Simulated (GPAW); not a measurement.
# Quasiparticle gap of PbS (R3m) in GPAW

Wanted: ground state, empty states, screening and self-energy for PbS (R3m).

Program: GPAW 26.7.0. Level of theory: LDA and many-body steps on it, plane waves. Results are calculated unless marked as measured.

## 1. Set-up

The structure is trigonal, space group R3m (No. 160). Conventional cell: a = 4.225 Å, b = 4.225 Å, c = 10.356 Å, α = 90.00°, β = 90.00°, γ = 120.00°. Nearest to Pb lie 6 S at 2.96 to 3.02 Å. Nearest to S lie 6 Pb at 2.96 to 3.02 Å. Farther neighbours and most contacts between anions are not listed.

Coordinates:

```cif
data_structure
_symmetry_space_group_name_H-M 'P 1'
_symmetry_Int_Tables_number 1
_cell_length_a 4.2269
_cell_length_b 4.2269
_cell_length_c 4.2269
_cell_angle_alpha 59.975
_cell_angle_beta 59.975
_cell_angle_gamma 59.975
_cell_volume 53.37
loop_
_atom_site_label
_atom_site_type_symbol
_atom_site_fract_x
_atom_site_fract_y
_atom_site_fract_z
_atom_site_occupancy
Pb1 Pb 0.98057 0.98057 0.98057 1
S2 S 0.47504 0.47504 0.47504 1
```

The cell and positions are those that the Materials Project relaxed with its own functionals (PBE, PBE+U or r2SCAN), kept fixed. This is not the form that PbS usually takes at ambient conditions. Spin-orbit coupling is left out unless a step names it.

## 2. Ground state

This step: GPAW 26.7.0; DFT, LDA, plane waves, PAW.

The ground-state density comes first.

Input file run.py:

```python
import json
import numpy as np
from gpaw.mpi import world
from ase import Atoms
from gpaw import GPAW, PW, FermiDirac

atoms = Atoms(['Pb', 'S'],
    cell=[[2.1126617058, 1.2197458045, 3.4519162518],
      [-2.1126617058, 1.2197458045, 3.4519162518],
      [0.0000000000, -2.4394916091, 3.4519162518]],
    scaled_positions=[[0.9805657800, 0.9805657800, 0.9805657800],
      [0.4750355500, 0.4750355500, 0.4750355500]],
    pbc=(True, True, True))
calc = GPAW(mode=PW(450),
    xc='LDA',
    kpts={'size': (8, 8, 8), 'gamma': True},
    occupations=FermiDirac(0.001),
    nbands=-7,
    convergence={'density': 1e-6, 'bands': -3},
    maxiter=100,
    txt='gs.txt')
atoms.calc = calc
res = {'energy': atoms.get_potential_energy()}
kpts = calc.get_ibz_k_points()
res['kpts'] = kpts
res['eigenvalues'] = [calc.get_eigenvalues(kpt=k) for k in range(len(kpts))]
res['n_electrons'] = calc.get_number_of_electrons()
calc.write('gs.gpw')

if world.rank == 0:
    with open('result.json', 'w') as f:
        json.dump(res, f, default=lambda x: x.tolist())
```

On the command line:

```console
$ mpirun -n 4 gpaw python run.py
```

Numbers of over 12 decimals in the logs are rounded to 6 here.

What it wrote:

```text
__  _  _
 | _ |_)|_||  |
 |__||  | ||/\| - 26.7.0

Input parameters:
  mode=PW(ecut=450.000000),
  convergence={'density': 1e-06, 'bands': -3},
  kpts=MonkhorstPack(size=(8, 8, 8), gamma=True),
  maxiter=100,
  nbands=-7,
  occupations=Occupations(name='fermi-dirac', width=0.001, fixmagmom=False),
  xc=XC(name='LDA')
  [... matrices ...]
Diagonalizing LCAO Hamiltonian
Converting LCAO to pw mode

       Pb

       S

Atoms  # Å, Bohr magnetons
|   | symbol |        x |         y |         z |    initial magnetic moments |
| 0 |     Pb | 0.000000 | -0.000000 | 10.154493 | ( 0.0000,  0.0000,  0.0000) |
| 1 |      S | 0.000000 | -0.000000 |  4.919349 | ( 0.0000,  0.0000,  0.0000) |

Unit cell  # Å
| periodic |         x |         y |        z |  lengths |    angles |
|      yes |  2.112662 |  1.219746 | 3.451916 | 4.226919 | 59.975026 |
|      yes | -2.112662 |  1.219746 | 3.451916 | 4.226919 | 59.975026 |
|      yes |  0.000000 | -2.439492 | 3.451916 | 4.226919 | 59.975026 |

Number of symmetries: 6
Symmetry operations  # r_c * U_cc + t_c -> r_c
|   | kind |            matrix            |
| 0 |  E   |  1, 0, 0,  0, 1, 0,  0, 0, 1 |
| 1 |  σ   |  1, 0, 0,  0, 0, 1,  0, 1, 0 |
| 2 |  σ   |  0, 1, 0,  1, 0, 0,  0, 0, 1 |
| 3 |  C3  |  0, 1, 0,  0, 0, 1,  1, 0, 0 |
| 4 |  C3  |  0, 0, 1,  1, 0, 0,  0, 1, 0 |
| 5 |  σ   |  0, 0, 1,  0, 1, 0,  1, 0, 0 |

BZ-sampling:
  Number of BZ points: 512
  Number of IBZ points: 65

  Monkhorst-Pack size: [8, 8, 8]
  Monkhorst-Pack shift: [0.0625, 0.0625, 0.0625]

K-points  # in reciprocal-cell coordinates
|     |                                coordinates |     weight |
|   0 | (  0.00000000,   0.00000000,   0.00000000) | 0.00195312 |
|   1 | (  0.12500000,   0.00000000,  -0.12500000) | 0.01171875 |
|   2 | (  0.12500000,   0.00000000,   0.00000000) | 0.01171875 |
|   3 | (  0.12500000,   0.12500000,  -0.12500000) | 0.01171875 |
|   4 | (  0.12500000,   0.12500000,   0.00000000) | 0.01171875 |
|   5 | (  0.12500000,   0.12500000,   0.12500000) | 0.00390625 |
|   6 | (  0.25000000,  -0.12500000,  -0.12500000) | 0.01171875 |
|   7 | (  0.25000000,   0.00000000,  -0.25000000) | 0.01171875 |
|   8 | (  0.25000000,   0.00000000,  -0.12500000) | 0.02343750 |
|   9 | (  0.25000000,   0.00000000,   0.00000000) | 0.01171875 |
| ... |                                            |            |
|  64 | (  0.50000000,   0.50000000,   0.50000000) | 0.00195312 |

Plane wave coefficients: 1174
Cutoff: 450.000000 eV

Spin-components: 1 (collinear spins)
Bands:           17
Projectors:      11
Spin-degeneracy: 2
Datatype:        complex128

  Storage: CPU
  Wave functions: 20_137_520 bytes (5_034_380 per core)
  Projectors: 26_060_320 bytes (6_515_080 per core)
  [... matrices ...]
Parallelization:
  kpt:    4
  domain: 1
  band:   1

Density:
  Valence electrons: 20.0
  Components: 1
  Grid points: [21 21 21]
  Charge: 0.0  # |e|

Potential:
  Grid points: [21 21 21]

species:
  Pb:
    name:    Lead
    Z:       82.0
    valence: 14
    core:    68
    charge:  0.0  # [|e|]
    compensation charges:
      type: gauss
      rc: 0.38  # [Å]
      lmax: 2
    cutoffs:
      filter: 2.36  # [Å]
      core: 2.43  # [Å]
    projectors
    | kind |    occ | energy [eV] | rcut [Å] |
    |   6s |  2.000 |     -12.249 |    1.259 |
    |   6p |  2.000 |      -3.713 |    1.275 |
    |   5d | 10.000 |     -21.326 |    1.217 |
    |    s |        |      14.962 |    1.259 |
    |    p |        |      23.498 |    1.275 |
    |    d |        |       5.885 |    1.217 |

    Using partial waves for Pb as LCAO basis

  S:
    name:    Sulfur
    Z:       16.0
    valence: 6
    core:    10
    charge:  0.0  # [|e|]
    compensation charges:
      type: gauss
      rc: 0.24  # [Å]
      lmax: 2
    cutoffs:
      filter: 1.77  # [Å]
      core: 1.66  # [Å]
    projectors
    | kind |    occ | energy [eV] | rcut [Å] |
    |   3s |  2.000 |     -17.278 |    0.974 |
    |   3p |  4.000 |      -7.106 |    0.979 |
    |    s |        |       9.933 |    0.974 |
    |    p |        |      20.105 |    0.979 |
    |    d |        |       0.000 |    0.900 |

    Using partial waves for S as LCAO basis

Reference energy: -577795.517574  # eV

eigensolver:
  PPCG
  Converge bands: -3
  niter=2

density mixing:
  MSR1-Mixer
  Pratt-step length: 0.05
  Maximum mixing coefficient: 0.75
  Old densities: 10
  SVD Regularization: 0.005
  Good broyden scale: 1.0
  Trust region scale: 1.0
  Backstep threshold: 4.0
  History deletion threshold: 6.0
  Fourier metric: weight=20.0, sigma=0.015

occupation numbers:
  Fermi-Dirac:
    width: 0.0010  # eV

poisson solver:
  ecut: 3600.000000  # eV

xc functional:
  name: None

Initialization done in: 0.946 s

convergence criteria:
- Maximum integral of absolute [dens]ity change: 1e-06 electrons / valence electron
- Maximum [total energy] change in last 3 cyles: 0.0005 eV / valence electron
- Maximum integral of absolute [eigenst]ate change: 4e-08 eV^2 / valence electron
maximum number of iterations: 100

SCF iterations
|iter     |     time |      energy | eigst |  dens |
|iter:   1|  |  -10.606921 | +1.87 |       |
|iter:   2|  |  -10.502344 | +0.08 | -1.17 |
|iter:   3|  |  -10.185106 | -0.99 | -1.23 |
|iter:   4|  |  -10.181584 | -2.57 | -1.81 |
|iter:   5|  |  -10.180957c| -3.97 | -2.18 |
|iter:   6|  |  -10.180962c| -5.42 | -3.25 |
|iter:   7|  |  -10.180963c| -6.48 | -3.74 |
|iter:   8|  |  -10.180963c| -7.52c| -4.54 |
|iter:   9|  |  -10.180963c| -7.93c| -5.24 |
|iter:  10|  |  -10.180963c| -8.63c| -5.84 |
|iter:  11|  |  -10.180963c| -8.92c| -6.65c|

Converged in 11 steps
SCF loop duration: 7.224 s (0.657 s/step)
Energy contributions relative to reference atoms: (reference = -577795.517574)
  [... matrices ...]
Energy contributions:
  Kinetic:          11.908207
  Coulomb:         -13.125961
  Zero:              0.014561
  External:          0.000000
  Xc:               -8.977770
  Entropy:          -0.000000
  Spinorbit:         0.000000
  ----------------------------
  Free energy:     -10.180963
  Extrapolated:    -10.180963

dipole moment: (-0.000000, -0.000000, 40.673418)  # |e|*Ang

Fermi level: 5.706
Eigenvalues  # (at kpt = [0.000, 0.000, 0.000])
| band index |      eig [eV] | occ [0-2] |
|          0 |       -11.065 |     2.000 |
|        ... |               |           |
|          2 |       -11.065 |     2.000 |
|          3 |       -11.063 |     2.000 |
|          4 |       -11.063 |     2.000 |
|          5 |        -7.757 |     2.000 |
|          6 |        -0.499 |     2.000 |
|          7 |         3.565 |     2.000 |
|          8 |         3.565 |     2.000 |
|          9 |         3.569 |     2.000 |
|         10 |        10.556 |     0.000 |
|         11 |        10.581 |     0.000 |
|         12 |        10.581 |     0.000 |
|         13 |        12.313 |     0.000 |
|         14 |        12.313 |     0.000 |
|         15 |        12.330 |     0.000 |
|         16 |        14.161 |     0.000 |

Gap: 0.287 eV
Transition (v -> c):
  (s=0, k=44, n=9, [0.50, 0.00, 0.00]) -> (s=0, k=44, n=10, [0.50, 0.00, 0.00])
No difference between direct/indirect transitions
# Writing to gs.gpw (mode='')
  [... matrices ...]
```

Run time: 10 s. Hardware: 4 MPI ranks of Arm Neoverse V1, shared host; peak memory 0.71 GiB; 40 s of CPU time.

Numbers from this step:

```yaml
total_energy: -10.18 eV
gap: 0.2868 eV
k_of_the_valence_top: 0.5, 0, 0
k_of_the_conduction_bottom: 0.5, 0, 0
least_direct_gap: 0.2868 eV
```

The gap is direct, at (0.500, 0.000, 0.000).

## 3. Empty states on the mesh, 4×4×4 mesh, 189 bands

The sums over transitions need many empty states on a uniform mesh; this step solves for them.

Input file run.py:

```python
import json
import numpy as np
from gpaw.mpi import world
from gpaw import GPAW

calc = GPAW('gs.gpw').fixed_density(kpts={'size': (4, 4, 4), 'gamma': True},
    parallel={'domain': 1, 'band': 1},
    txt='nscf.txt')
calc.diagonalize_full_hamiltonian(nbands=189)
calc.write('full.gpw', mode='all')
res = {}
kpts = calc.get_ibz_k_points()
res['kpts'] = kpts
res['eigenvalues'] = [calc.get_eigenvalues(kpt=k) for k in range(len(kpts))]
res['n_electrons'] = calc.get_number_of_electrons()

if world.rank == 0:
    with open('result.json', 'w') as f:
        json.dump(res, f, default=lambda x: x.tolist())
```

On the command line:

```console
$ mpirun -n 4 gpaw python run.py
```

What it wrote:

```text
Diagonalizing LCAO Hamiltonian
Converting LCAO to pw mode
convergence criteria:
- Maximum integral of absolute [eigenst]ate change: 4e-08 eV^2 / valence electron
maximum number of iterations: 100

SCF iterations
|iter     |     time |      energy | eigst |  dens |
|iter:   1|  |             | +1.64 |       |
|iter:   2|  |             | +0.47 |       |
|iter:   3|  |             | -0.93 |       |
[...]
|iter:  10|  |             | -6.47 |       |
|iter:  11|  |             | -7.30 |       |
|iter:  12|  |             | -7.97c|       |
SCF steps: 12
  __  _  _
 | _ |_)|_||  |
 |__||  | ||/\| - 26.7.0

Input parameters:
  mode=PW(ecut=450.000000),
  convergence={'density': 1e-06, 'bands': -3},
  gpts=array([21, 21, 21]),
  kpts=MonkhorstPack(size=(4, 4, 4), gamma=True),
  maxiter=100,
  nbands=17,
  occupations=Occupations(name='fermi-dirac', width=0.001, fixmagmom=False),
  parallel={'domain': 1, 'band': 1},
  xc=XC(name='LDA')
Matrix size: 1164x1164
# Writing to full.gpw (mode='all')
  [... matrices ...]

timing:  # [seconds]
  Total: 8.853  # ━━━━━━━━━━━━━━━━━━━━━━━━━━━━━━━━━━━━━━━━━━━━━━━━━━━━━━━━━━━
```

Run time: 13 s. Hardware: 4 MPI ranks; peak memory 1.2 GiB.

Numbers from this step:

```yaml
gap: 0.2868 eV
k_of_the_valence_top: 0.5, 0, 0
k_of_the_conduction_bottom: 0.5, 0, 0
least_direct_gap: 0.2868 eV
k_points_computed: 13
lowest_point_of_the_top_converged_band_above_the_valence_top: 117.2729 eV
```

On this mesh the gap is 0.287 eV.

## 4. Screening and self-energy, 4×4×4 mesh, 29 bands, screening to 39 eV

Now the one-shot GW correction: screening in the RPA, then the self-energy of the levels asked for.

This step: G0W0 on LDA, plane waves, PAW.

Input file run.py:

```python
import json
import numpy as np
from gpaw.mpi import world
from gpaw.response.g0w0 import G0W0

gw = G0W0('full.gpw',
    filename='gw',
    kpts=[0, 6],
    bands=(8, 12),
    ecut=39,
    nbands=29,
    integrate_gamma='WS',
    ppa=True)
gw.calculate()
res = {mode: {k: v for k, v in r.items() if k != 'sigma_eskwn'}
       for mode, r in gw.all_results.items()}

if world.rank == 0:
    with open('result.json', 'w') as f:
        json.dump(res, f, default=lambda x: x.tolist())
```

On the command line:

```console
$ mpirun -n 4 gpaw python run.py
```

What it wrote:

```text
Using integrator: PointIntegrator
FrequencyGridDescriptor(from 0.000+0.000j to 0.000+27.211j eV, 2 points)
Nonperiodic BCs:  [False False False]
Using integrator: PointIntegrator
FrequencyGridDescriptor(from 0.000+0.000j to 0.000+27.211j eV, 2 points)
Nonperiodic BCs:  [False False False]
  ___  _ _ _
 |   || | | |
 | | || | | |
 |__ ||_____|
 |___|

BZ k-points: Symmetries present (total): 6

  [... matrices ...]
64 k-points: 4 x 4 x 4 Monkhorst-Pack grid + [1/8,1/8,1/8]
13 k-points in the irreducible part of the Brillouin zone
       k-points in crystal coordinates                weights
   0:     0.00000000    0.00000000    0.00000000          1/64
   1:     0.25000000    0.00000000   -0.25000000          6/64
   2:     0.25000000    0.00000000    0.00000000          6/64
   3:     0.25000000    0.25000000   -0.25000000          6/64
   4:     0.25000000    0.25000000    0.00000000          6/64
   5:     0.25000000    0.25000000    0.25000000          2/64
   6:     0.50000000    0.00000000    0.00000000          3/64
   7:     0.50000000    0.25000000   -0.25000000          6/64
   8:     0.50000000    0.25000000    0.00000000         12/64
   9:     0.50000000    0.25000000    0.25000000          6/64
          ...
  12:     0.50000000    0.50000000    0.50000000          1/64

Distributing spins, k-points and bands (1 x 2 x 4) over 4 processes
Number of blocks: 1

Quasi particle states:
k-points (IBZ indices): [0, 6]
Band range: (8, 12)
  [... matrices ...]
Computational parameters:
Plane wave cut-off: 39 eV
Number of bands: 29
Coulomb cutoff: None
Broadening: 0.1 eV

fxc modes: GW
Kernel: RPA
Using Godby-Needs plasmon-pole approximation:
  Fitting energy: i*E0, E0 = 1.000 Hartree
Summing all q:

Calculating screened Coulomb potential
No Coulomb truncation
FrequencyGridDescriptor(from 0.000+0.000j to 0.000+27.211j eV, 2 points)
Removing empty qpoint cache files...

Calculating chi0 body with:
    Ground state adapter containing:
    Number of spins: 1
    Number of kpoints: 64
    Number of irreducible kpoints: 13
    Number of completely occupied states: 10
    Number of partially occupied states: 10
    Occupied states memory: 1.413116 M / cpu

    Linear response parametrization:
    q_c: [0.0, 0.0, 0.0]
    Number of frequency points: 2
    Planewave cutoff: 39.0
    Number of bands: 29
    Number of planewaves: 27
    Broadening (eta): 1e-06
    comm.size: 4
    kncomm.size: 4
    blockcomm.size: 1

    Memory estimate of potentially large arrays:
        chi0_wGG: 0.022247 M / cpu
Integrating chi0 body.

Symmetries of q_c:
    Direct symmetries (Uq -> q): 6
    Indirect symmetries (TUq -> q): 6
In total 12 allowed symmetries.

  [... matrices ...]
13 groups of equivalent kpoints. 79.6875% reduction.

Integral kind: response function
Integrating chi0 head and wings.

Symmetries of q_c:
    Direct symmetries (Uq -> q): 6
    Indirect symmetries (TUq -> q): 6
In total 12 allowed symmetries.

  [... matrices ...]
13 groups of equivalent kpoints. 79.6875% reduction.

Integral kind: response function wings

Calculating chi0 body with:
    Ground state adapter containing:
    Number of spins: 1
    Number of kpoints: 64
    Number of irreducible kpoints: 13
    Number of completely occupied states: 10
    Number of partially occupied states: 10
    Occupied states memory: 1.413116 M / cpu

[... the further q-points ...]

Results:
f:      Occupation numbers
eps:     KS-eigenvalues [eV]
vxc:     KS vxc [eV]
exx:     Exact exchange [eV]
sigma:   Self-energies [eV]
dsigma:  Self-energy derivatives
Z:       Renormalization factors
qp:      QP-energies [eV]

k-point 0 (0): (0.000, 0.000, 0.000)                GW
band       f     eps     vxc     exx   sigma  dsigma       Z      qp
                                                                   GW
   8   1.000   3.565 -14.608 -17.271   3.173  -0.324   0.755   3.949
   9   1.000   3.569 -14.601 -17.259   3.170  -0.324   0.755   3.956
  10   0.000  10.556 -14.145  -8.660  -3.741  -0.279   0.782  11.920
  11   0.000  10.581 -14.181  -8.678  -3.753  -0.283   0.780  11.946

k-point 1 (6): (0.500, 0.000, 0.000)                GW
band       f     eps     vxc     exx   sigma  dsigma       Z      qp
                                                                   GW
   8   1.000   3.953 -15.222 -17.704   2.962  -0.318   0.759   4.318
   9   1.000   5.594 -16.451 -17.206   1.814  -0.277   0.783   6.424
  10   0.000   5.881 -11.787  -8.198  -2.662  -0.242   0.805   6.627
  11   0.000   7.481 -12.421  -8.333  -2.777  -0.240   0.807   8.538
```

It took 12 s on 4 MPI ranks; peak memory 1.3 GiB; 49 s of CPU time.

Numbers from this step:

| Property | Result |
| --- | --- |
| G0W0 gap on the points computed | 0.2034 eV |
| least direct G0W0 gap on the computed points | 0.2034 eV |
| Z at the valence top | 0.7832 |
| Z at the conduction bottom | 0.8049 |
| starting gap on the mesh | 0.2868 eV |
| k of the valence top | 0.5, 0, 0 |
| k of the conduction bottom | 0.5, 0, 0 |

The gap on the mesh goes from 0.29 eV to 0.20 eV, a correction of −0.08 eV.

Limits: finite bands, cutoff and mesh; model gap, bands may invert with spin-orbit coupling; no spin-orbit coupling; coarse k mesh. v1 is the top filled band, c1 the lowest empty one. The levels before and after the correction (eV, zero at the valence-band top of each column):

```
           conduction bottom  valence top
Kohn-Sham               0.29         0.00
     G0W0               0.20         0.00
```

```
                  level  energy (eV)
Kohn-Sham  (0.5 0 0) v2       -1.641
Kohn-Sham  (0.5 0 0) v1        0.000
Kohn-Sham  (0.5 0 0) c1        0.287
Kohn-Sham  (0.5 0 0) c2        1.887
     G0W0  (0.5 0 0) v2       -2.106
     G0W0  (0.5 0 0) v1        0.000
     G0W0  (0.5 0 0) c1        0.203
     G0W0  (0.5 0 0) c2        2.115
```

## 5. Where the time went

Times are wall times on 4 MPI ranks of Arm Neoverse V1, shared host, good to a factor of about two.

```
                     step  time  share  memory (GiB)
             ground state  10 s   28 %          0.71
 empty states on the mesh  13 s   37 %           1.2
screening and self-energy  12 s   34 %           1.3
```

## 6. Outcome

* LDA gap: 0.29 eV, direct
* G0W0 gap on the mesh: 0.20 eV
* GW settings: 4×4×4 mesh, 29 bands, screening to 39 eV, Godby-Needs plasmon pole
* known limits: not at the basis limit; model gap, bands may invert with spin-orbit coupling; no spin-orbit coupling; coarse k mesh

In words: G0W0 moves the gap on the mesh from 0.29 eV to 0.20 eV (−0.08 eV), with Z of 0.78 and 0.80 at the edges. Only 2 of the mesh's irreducible points were corrected, so a valley elsewhere could overtake. Bands and cutoff are finite, so the gap is not at the basis limit. The miss can reach some tenths of an eV and take either sign; the mesh is an error of its own. These stock PAW sets were not made for GW. In the G0W0 run levels were corrected at 2 k points alone, so a gap called «on the mesh» is the least over those, and an edge elsewhere would be missed. The 4×4×4 mesh is coarse for this cell, which bears on the long-range parts of exchange and screening. Mesh or cutoff lie under what a gap needs, so these runs test behaviour and cost; their gaps are not to be quoted. Where an edge is built on 6p states of lead, bismuth or thallium, scalar-relativistic gaps usually stand too wide, by a few tenths to over one eV. With atoms this heavy and so narrow a gap, spin-orbit coupling can invert the bands. These scalar-relativistic gaps are then model values, not to be set against experiment, and a spin-orbit change taken from DFT can't simply be added.

[Paths, hosts, dates, memory and timing lines, banners, echoed tables and standing remarks are left out of the program output.]

[Logs are printed without paths, hosts, clocks, repeated set-up lines and the standing remarks that a program may print on its own settings, such as how far it seeks lower states.]

[Runs of the session that timed out or met a known fault of the program may be left out.]

[Hosts, paths, dates, database ids (printed as entryN), source tags and the programs' standing remarks are cut or masked in the printed files.]
